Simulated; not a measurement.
# Optical spectrum of LiH, level by level

Aim: to see which settings the spectrum of LiH depends on, and what each costs. The cell comes from an older database entry, whose edges can differ from later determinations, mostly by under a per cent.

Calculated with an electronic-structure code; DFT, PBE, plane-wave PAW, default files, scalar-relativistic, independent-particle optical response without local fields.

The database entry behind the starting cell differs from later determinations by our own check (the deuteride, about 0.2 % short), so it need not match the best structure at ambient conditions.

In doubt: masses and optical values from hybrid runs of this build are listed as unsure, which bears on optical spectra.

## (1) The starting structure

The structure is cubic, space group Fm-3m (No. 225). Conventional cell: a = 4.074 Å, b = 4.074 Å, c = 4.074 Å, α = 90.00°, β = 90.00°, γ = 90.00°. Nearest to Li lie 6 H at 2.04 Å. H has 6 Li at 2.04 Å nearest. Farther neighbours are not listed.

Structure file:

```cif
data_structure
_symmetry_space_group_name_H-M 'P 1'
_symmetry_Int_Tables_number 1
_cell_length_a 2.8804
_cell_length_b 2.8804
_cell_length_c 2.8804
_cell_angle_alpha 60.000
_cell_angle_beta 60.000
_cell_angle_gamma 60.000
_cell_volume 16.90
loop_
_atom_site_label
_atom_site_type_symbol
_atom_site_fract_x
_atom_site_fract_y
_atom_site_fract_z
_atom_site_occupancy
Li1 Li 0.00000 0.00000 0.00000 1
H2 H 0.50000 0.50000 0.50000 1
```

## (2) Spectrum

With the density converged, the vertical transitions are summed over the zone.

input.yaml

```yaml
crystal:
  lattice:
    - [0.0, 2.03675, 2.03675]
    - [2.03675, 0.0, 2.03675]
    - [2.03675, 2.03675, 0.0]
  atoms:
    - { symbol: Li, position: [0.0, 0.0, 0.0] }
    - { symbol: H, position: [0.5, 0.5, 0.5] }
kpoints:
  mp_grid: { grid: [9, 9, 9] }
scf:
  occupations: { method: fixed }
hamiltonian:
  xc: pbe
  pseudopotentials: { kind: paw }
output:
  optics:
    e_range: [0, 20]
    de: 0.05
    sigma: 0.15
    nscf_kmesh: { grid: [12, 12, 12] }
    bands: { spectra_wanted_up_to: 20 }
```

The run is started by

```bash
> dft run input.yaml --threads 4 --pin off --max-ram 8192MiB --backend cpu --events-out ev --progress --plain --runs-dir out
```

Numbers of over 12 decimals in the logs are rounded to 6 here.

The log of the run:

```text
[...]
Crystal: 2 atoms, lattice volume = 16.898 Å³
Basis set: ecut = 420 eV, 331 PW (Γ)
Bands: 6, of which v1, the nominal top of the filled ones, is band 2 counted from 1 (1 counted from 0)
[...]
Space group: Fm-3m (ITA 225), of the structure as read, at distance tolerance 2.6e-5 Å
k-points: 35 of 729
[...]
preconditioner: auto → none  [insulator: Δε(μ)=3.287 eV  Ē_g=13.716 eV  n_scr=0 (ndim 8)  ℏωp=12.8 eV  f_vac=0.000  ε∞_Penn≈1.9]
[...]
SCF 1 converged in 6 iterations: F = -221.387405 eV  dr2 = 1.66e-12
[...]
SCF converged after 6 iterations
Free energy (F): -221.387405 eV
[...]
Fermi energy:    0.423636 eV
[...]
(head of the table of spectra)
# eps_inf(xx yy zz) = 4.350102 4.350102 4.350102
# eps_inf_bands = all
# eps_inf_summed_bands(xx yy zz) = 4.340491 4.340491 4.340491
# eps_inf_completed(xx yy zz) = 4.350102 4.350102 4.350102
# k_sum = mesh_cells
# eps2_relative_error = 0.0012
# eps_inf_relative_error = 0.0038
# f_sum_n_eff(xx yy zz) = 2.741357 2.741357 2.741357 of n_electrons = 4.000000
# f_sum_n_eff_momentum_only(xx yy zz) = 2.104498 2.104498 2.104498
# n_bands = 11
# n_bands_set_by = photon_energy
# valid_up_to_ev = 29.129469
# evaluated_top_ev = 81.900000
# all_electron_strengths = true
# band_completion = completed
# lanczos_steps = 4
# wanted_up_to_ev = 20.000000
# change_inside_cells = 0.0002 (estimated)
```

The job ended after 1.6 s (4 threads of Arm Neoverse V1, shared host; peak memory 0.43 GiB).

This step gave:

```
electronic dielectric constant ε∞, mean over x, y and z (by symmetry where fewer were run)                                                          : 4.350
absorption onset, first axis (α over 10⁴ cm⁻¹, or the direct gap if that lies higher)                                                               : 3.020 eV
main peak of Im epsilon, first axis                                                                                                                 : 7.109 eV
centre of weight of the strongest loss peak in the window                                                                                           : 14.89 eV
photocurrent from vertical transitions in a film 500 nm thick on a perfect mirror (two passes), AM1.5G, no front reflection, all carriers collected : 1.757 mA/cm²
least direct gap on the mesh                                                                                                                        : 3.020 eV
bands summed                                                                                                                                        : 11
spectra valid up to                                                                                                                                 : 29.13 eV
program's estimate of the k-sum error in Im epsilon                                                                                                 : 0.12 %
electrons in the f-sum                                                                                                                              : 2.741
```

Im ε, any direction against photon energy; read off at these points:

photon energy (eV), Im ε, any direction and a bar:
```
     2.50       0.00 
     3.00       0.77 ###
     3.50       3.78 #################
     4.00       4.12 ##################
     4.50       4.08 ##################
     5.00       4.07 ##################
     5.50       4.42 ###################
     6.00       5.12 ######################
     6.50       5.96 ##########################
     7.00       6.78 ##############################
     7.10       6.86 ##############################
     7.50       4.98 ######################
     8.00       3.97 #################
     8.50       2.81 ############
     9.00       2.07 #########
     9.50       1.56 #######
    10.00       1.20 #####
    10.50       0.96 ####
    11.00       1.03 #####
    11.50       1.08 #####
    12.00       0.98 ####
    12.50       0.79 ###
    13.00       0.65 ###
    13.50       0.53 ##
    14.00       0.44 ##
    14.50       0.36 ##
    15.00       0.30 #
    15.50       0.25 #
    16.00       0.21 #
    16.50       0.19 #
    17.00       0.18 #
    17.50       0.17 #
    18.00       0.15 #
    18.50       0.12 #
    19.00       0.11 
    19.50       0.09 
    20.00       0.08
```

The Im ε, any direction has its highest peak at 7.1 eV. 

## (3) Base functional on a coarse mesh, 9×9×9

To tell the functional's effect from that of the sum over k, the base functional is repeated as a sum at the points of a coarse mesh.

input.yaml, the sections that differ from step 2:

```yaml
kpoints:
  mp_grid: { grid: [7, 7, 7] }
scf:
  occupations: { method: fixed }
  n_extra_bands: 12
output:
  optics:
    e_range: [0, 12]
    de: 0.05
    sigma: 0.2
    nscf_kmesh: { grid: [9, 9, 9] }
    kdotp_interpolation: "off"
    bands: scf
# crystal, hamiltonian: as in step 2
```

The log of the run:

```text
[...]
Crystal: 2 atoms, lattice volume = 16.898 Å³
Basis set: ecut = 420 eV, 331 PW (Γ)
Bands: 14, of which v1, the nominal top of the filled ones, is band 2 counted from 1 (1 counted from 0)
[...]
k-points: 20 of 343
[...]
SCF 1 converged in 9 iterations: F = -221.387370 eV  dr2 = 5.96e-13
[...]
SCF converged after 9 iterations
Free energy (F): -221.387370 eV
[...]
Fermi energy:    0.374075 eV
[...]
(head of the table of spectra)
# eps_inf(xx yy zz) = 4.368217 4.368217 4.368217
# eps_inf_bands = summed_by_request
# eps_inf_summed_bands(xx yy zz) = 4.368217 4.368217 4.368217
# k_sum = mesh_points (output.optics.kdotp_interpolation: off)
# eps_inf_relative_error = 0.0083
# f_sum_n_eff(xx yy zz) = 2.907941 2.907941 2.907941 of n_electrons = 4.000000
# f_sum_n_eff_momentum_only(xx yy zz) = 2.147794 2.147794 2.147794
# n_bands = 14
# valid_up_to_ev = 34.705437
# evaluated_top_ev = 92.000000
# all_electron_strengths = true
```

Elapsed: 0.78 s, on 4 threads; peak memory 0.24 GiB; 2 s of CPU time.

Read-outs, printed or worked out from the files:

- electronic dielectric constant ε∞, mean over x, y and z (by symmetry where fewer were run): 4.368
- least direct gap on the mesh: 3.300 eV
- bands summed: 14
- spectra valid up to: 34.71 eV
- electrons in the f-sum: 2.908

The sum runs over mesh points 0.30 Å⁻¹ apart with no interpolation, so peaks are partly noise of the mesh and static values carry its error.

The runs together. Im ε against photon energy; read off at these points:

| photon energy (eV) | base run | base functional on a coarse mesh, 9×9×9 |
| --- | --- | --- |
| 2.50 | 0 | 0 |
| 3.00 | 0.771 | 0.808 |
| 3.50 | 3.78 | 2.83 |
| 4.00 | 4.12 | 0.216 |
| 4.50 | 4.08 | 9.12 |
| 5.00 | 4.07 | 4.95 |
| 5.50 | 4.42 | 2.76 |
| 6.00 | 5.12 | 7.61 |
| 6.50 | 5.96 | 5.70 |
| 7.00 | 6.78 | 5.78 |
| 7.10 | 6.86 | 8.65 |
| 7.20 | 6.76 | 10.6 |
| 7.50 | 4.98 | 1.66 |
| 8.00 | 3.97 | 4.92 |
| 8.50 | 2.81 | 3.99 |
| 9.00 | 2.07 | 3.29 |
| 9.50 | 1.56 | 1.02 |
| 10.00 | 1.20 | 0.601 |
| 10.50 | 0.961 | 0.970 |
| 11.00 | 1.03 | 0.524 |
| 11.50 | 1.08 | 1.61 |
| 12.00 | 0.981 | 1.09 |
| 12.50 | 0.793 | - |
| 13.00 | 0.647 | - |
| 13.50 | 0.531 | - |
| 14.00 | 0.439 | - |
| 14.50 | 0.364 | - |
| 15.00 | 0.303 | - |
| 15.50 | 0.253 | - |
| 16.00 | 0.215 | - |
| 16.50 | 0.191 | - |
| 17.00 | 0.177 | - |
| 17.50 | 0.166 | - |
| 18.00 | 0.148 | - |
| 18.50 | 0.125 | - |
| 19.00 | 0.106 | - |
| 19.50 | 0.0916 | - |
| 20.00 | 0.08 | - |

ε∞ goes from 4.35 to 4.37 and the least direct gap goes from 3.02 to 3.30 eV, in 48 % of the base run's time. The lines are 0.2 eV wide here and 0.15 eV there, which moves peaks by itself. This run lacks the estimate for the higher bands; the summed bands alone gave 4.34 in the other.

## (4) Hybrid HSE06

A hybrid functional mixes in exact exchange, which opens the gap towards quasiparticle values at a higher cost.

This step: DFT, HSE06, plane-wave PAW, default files, scalar-relativistic, independent-particle optical response without local fields.

input.yaml, as its differences from that of step 3:

```diff
@@ -14,3 +14,3 @@
 hamiltonian:
-  xc: pbe
+  xc: hse06
   pseudopotentials: { kind: paw }
@@ -22,3 +22,2 @@
     nscf_kmesh: { grid: [9, 9, 9] }
-    kdotp_interpolation: "off"
     bands: scf
```

The log of the run:

```text
[...]
Crystal: 2 atoms, lattice volume = 16.898 Å³
Basis set: ecut = 420 eV, 331 PW (Γ)
Bands: 14, of which v1, the nominal top of the filled ones, is band 2 counted from 1 (1 counted from 0)
[...]
k-points: 20 of 343
[...]
SCF 3 converged in 4 iterations: F = -221.531702 eV  dr2 = 9.21e-12
[...]
Free energy (F): -221.531702 eV
[...]
Fermi energy:    -0.319207 eV
[...]
(head of the table of spectra)
# eps_inf(xx yy zz) = 3.589074 3.589074 3.589074
# eps_inf_bands = summed_by_request
# eps_inf_summed_bands(xx yy zz) = 3.589074 3.589074 3.589074
# k_sum = mesh_points (a hybrid's exchange is known at the k-points alone)
# f_sum_n_eff(xx yy zz) = 3.210277 3.210277 3.210277 of n_electrons = 4.000000
# f_sum_n_eff_momentum_only(xx yy zz) = 1.900798 1.900798 1.900798
# n_bands = 14
# valid_up_to_ev = 32.391287
# evaluated_top_ev = 96.800000
# all_electron_strengths = true
```

It took 1.8 min on 4 threads; peak memory 0.55 GiB.

Read-outs, printed or worked out from the files:

| Item | Value |
| --- | --- |
| electronic dielectric constant ε∞, mean over x, y and z (by symmetry where fewer were run) | 3.589 |
| least direct gap on the mesh | 4.296 eV |
| spectra valid up to | 32.39 eV |
| electrons in the f-sum | 3.210 |

The sum runs over mesh points 0.30 Å⁻¹ apart with no interpolation, so peaks are partly noise of the mesh and static values carry its error.

The Im ε has structure finer than the step of the table below, so its rows give means over 0.25 eV, whole bins alone (the curve runs from 0 to 12 eV). Peaks (eV: height): yardstick 3.300: 7.68, 4.450: 9.69, 6.100: 9.61, 7.200: 10.6, 8.000: 4.92, 10.250: 1.79, 11.650: 2.08; hybrid HSE06 4.300: 5.93, 5.500: 8.69, 6.100: 4.42, 7.250: 8.83, 8.450: 10.1, 9.250: 4.97, 9.800: 4.13.

The runs together. The Im ε by photon energy; means over each step:

| photon energy (eV) | yardstick | hybrid HSE06 |
| --- | --- | --- |
| 2.50 | 1.7e-5 | 0 |
| 2.75 | 0.0183 | 0 |
| 3.00 | 1.22 | 0 |
| 3.25 | 6.35 | 0 |
| 3.50 | 3.16 | 1.5e-5 |
| 3.75 | 0.139 | 0.0154 |
| 4.00 | 0.447 | 0.987 |
| 4.25 | 5.52 | 4.94 |
| 4.50 | 8.72 | 2.37 |
| 4.75 | 4.96 | 0.0991 |
| 5.00 | 4.48 | 0.214 |
| 5.25 | 1.73 | 3.53 |
| 5.50 | 2.64 | 8.09 |
| 5.75 | 3.31 | 4.96 |
| 6.00 | 7.23 | 3.80 |
| 6.25 | 7.81 | 2.43 |
| 6.50 | 5.74 | 1.35 |
| 6.75 | 5.57 | 3.06 |
| 7.00 | 6.42 | 3.22 |
| 7.25 | 9.04 | 7.98 |
| 7.50 | 2.31 | 5.74 |
| 7.75 | 2.09 | 5.13 |
| 8.00 | 4.56 | 5.15 |
| 8.25 | 3.73 | 5.92 |
| 8.50 | 3.77 | 8.24 |
| 8.75 | 2.82 | 1.63 |
| 9.00 | 3.11 | 1.86 |
| 9.25 | 2.34 | 4.49 |
| 9.50 | 1.07 | 3.22 |
| 9.75 | 0.156 | 3.86 |
| 10.00 | 0.680 | 2.98 |
| 10.25 | 1.64 | 3.09 |
| 10.50 | 0.996 | 2.00 |
| 10.75 | 0.526 | 1.57 |
| 11.00 | 0.595 | 0.538 |
| 11.25 | 1.23 | 0.129 |
| 11.50 | 1.64 | 0.999 |
| 11.75 | 1.82 | 1.71 |

Against “base functional on a coarse mesh, 9×9×9”: ε∞ goes from 4.37 to 3.59 and the least direct gap goes from 3.30 to 4.30 eV, at 140 times that run's time.

## (5) Functional LDA

Another local or semilocal functional on the same cell shows how much of the result is the choice of functional.

This step: DFT, LDA, plane-wave PAW, default files, scalar-relativistic, independent-particle optical response without local fields.

input.yaml

```yaml
crystal:
  lattice:
    - [0.0, 2.03675, 2.03675]
    - [2.03675, 0.0, 2.03675]
    - [2.03675, 2.03675, 0.0]
  atoms:
    - { symbol: Li, position: [0.0, 0.0, 0.0] }
    - { symbol: H, position: [0.5, 0.5, 0.5] }
kpoints:
  mp_grid: { grid: [9, 9, 9] }
scf:
  occupations: { method: fixed }
hamiltonian:
  xc: lda
  pseudopotentials: { kind: paw }
output:
  optics:
    e_range: [0, 20]
    de: 0.05
    sigma: 0.15
    nscf_kmesh: { grid: [12, 12, 12] }
    bands: { spectra_wanted_up_to: 20 }
```

The log of the run:

```text
[...]
Crystal: 2 atoms, lattice volume = 16.898 Å³
Basis set: ecut = 420 eV, 331 PW (Γ)
Bands: 6, of which v1, the nominal top of the filled ones, is band 2 counted from 1 (1 counted from 0)
[...]
k-points: 35 of 729
[...]
SCF 1 converged in 6 iterations: F = -218.187050 eV  dr2 = 4.40e-13
[...]
SCF converged after 6 iterations
Free energy (F): -218.187050 eV
[...]
Fermi energy:    0.400025 eV
[...]
(head of the table of spectra)
# eps_inf(xx yy zz) = 4.838056 4.838056 4.838056
# eps_inf_bands = all
# eps_inf_summed_bands(xx yy zz) = 4.828492 4.828492 4.828492
# eps_inf_completed(xx yy zz) = 4.838056 4.838056 4.838056
# k_sum = mesh_cells
# eps2_relative_error = 0.0014
# eps_inf_relative_error = 0.0038
# f_sum_n_eff(xx yy zz) = 2.767986 2.767986 2.767986 of n_electrons = 4.000000
# f_sum_n_eff_momentum_only(xx yy zz) = 2.120084 2.120084 2.120084
# n_bands = 11
# n_bands_set_by = photon_energy
# valid_up_to_ev = 28.963707
# evaluated_top_ev = 80.700000
# all_electron_strengths = true
# band_completion = completed
# lanczos_steps = 4
# wanted_up_to_ev = 20.000000
# change_inside_cells = 0.0002 (estimated)
```

Elapsed: 1.7 s, on 4 threads; peak memory 0.43 GiB.

This step gave:

```
electronic dielectric constant ε∞, mean over x, y and z (by symmetry where fewer were run)                                                          : 4.838
absorption onset, first axis (α over 10⁴ cm⁻¹, or the direct gap if that lies higher)                                                               : 2.656 eV
main peak of Im epsilon, first axis                                                                                                                 : 6.954 eV
centre of weight of the strongest loss peak in the window                                                                                           : 14.74 eV
photocurrent from vertical transitions in a film 500 nm thick on a perfect mirror (two passes), AM1.5G, no front reflection, all carriers collected : 4.438 mA/cm²
least direct gap on the mesh                                                                                                                        : 2.656 eV
bands summed                                                                                                                                        : 11
spectra valid up to                                                                                                                                 : 28.96 eV
program's estimate of the k-sum error in Im epsilon                                                                                                 : 0.14 %
electrons in the f-sum                                                                                                                              : 2.768
```

The runs together. The Im ε by photon energy; read off at these points:

| photon energy (eV) | base run | functional LDA |
| --- | --- | --- |
| 2.00 | 0 | 0 |
| 2.50 | 0 | 0.117 |
| 3.00 | 0.771 | 3.96 |
| 3.50 | 3.78 | 4.57 |
| 4.00 | 4.12 | 4.48 |
| 4.50 | 4.08 | 4.34 |
| 5.00 | 4.07 | 4.43 |
| 5.50 | 4.42 | 4.96 |
| 6.00 | 5.12 | 5.58 |
| 6.50 | 5.96 | 6.29 |
| 7.00 | 6.78 | 6.79 |
| 7.10 | 6.86 | 6.52 |
| 7.50 | 4.98 | 4.59 |
| 8.00 | 3.97 | 3.48 |
| 8.50 | 2.81 | 2.49 |
| 9.00 | 2.07 | 1.85 |
| 9.50 | 1.56 | 1.40 |
| 10.00 | 1.20 | 1.09 |
| 10.50 | 0.961 | 1.08 |
| 11.00 | 1.03 | 1.06 |
| 11.50 | 1.08 | 1.08 |
| 12.00 | 0.981 | 0.874 |
| 12.50 | 0.793 | 0.712 |
| 13.00 | 0.647 | 0.585 |
| 13.50 | 0.531 | 0.483 |
| 14.00 | 0.439 | 0.401 |
| 14.50 | 0.364 | 0.334 |
| 15.00 | 0.303 | 0.279 |
| 15.50 | 0.253 | 0.235 |
| 16.00 | 0.215 | 0.204 |
| 16.50 | 0.191 | 0.185 |
| 17.00 | 0.177 | 0.174 |
| 17.50 | 0.166 | 0.162 |
| 18.00 | 0.148 | 0.140 |
| 18.50 | 0.125 | 0.120 |
| 19.00 | 0.106 | 0.104 |
| 19.50 | 0.0916 | 0.0917 |
| 20.00 | 0.08 | 0.0810 |

ε∞ goes from 4.35 to 4.84, the least direct gap goes from 3.02 to 2.66 eV, the onset goes from 3.02 to 2.66 eV and the main peak goes from 7.11 to 6.95 eV, at about the same cost.

[end of part 1 of 2]

[Logs are printed without paths, hosts, clocks, repeated set-up lines and the standing remarks that a program may print on its own settings, such as how far it seeks lower states.]

[Hosts, paths, dates, database ids (printed as entryN), source tags and the programs' standing remarks are cut or masked in the printed files.]
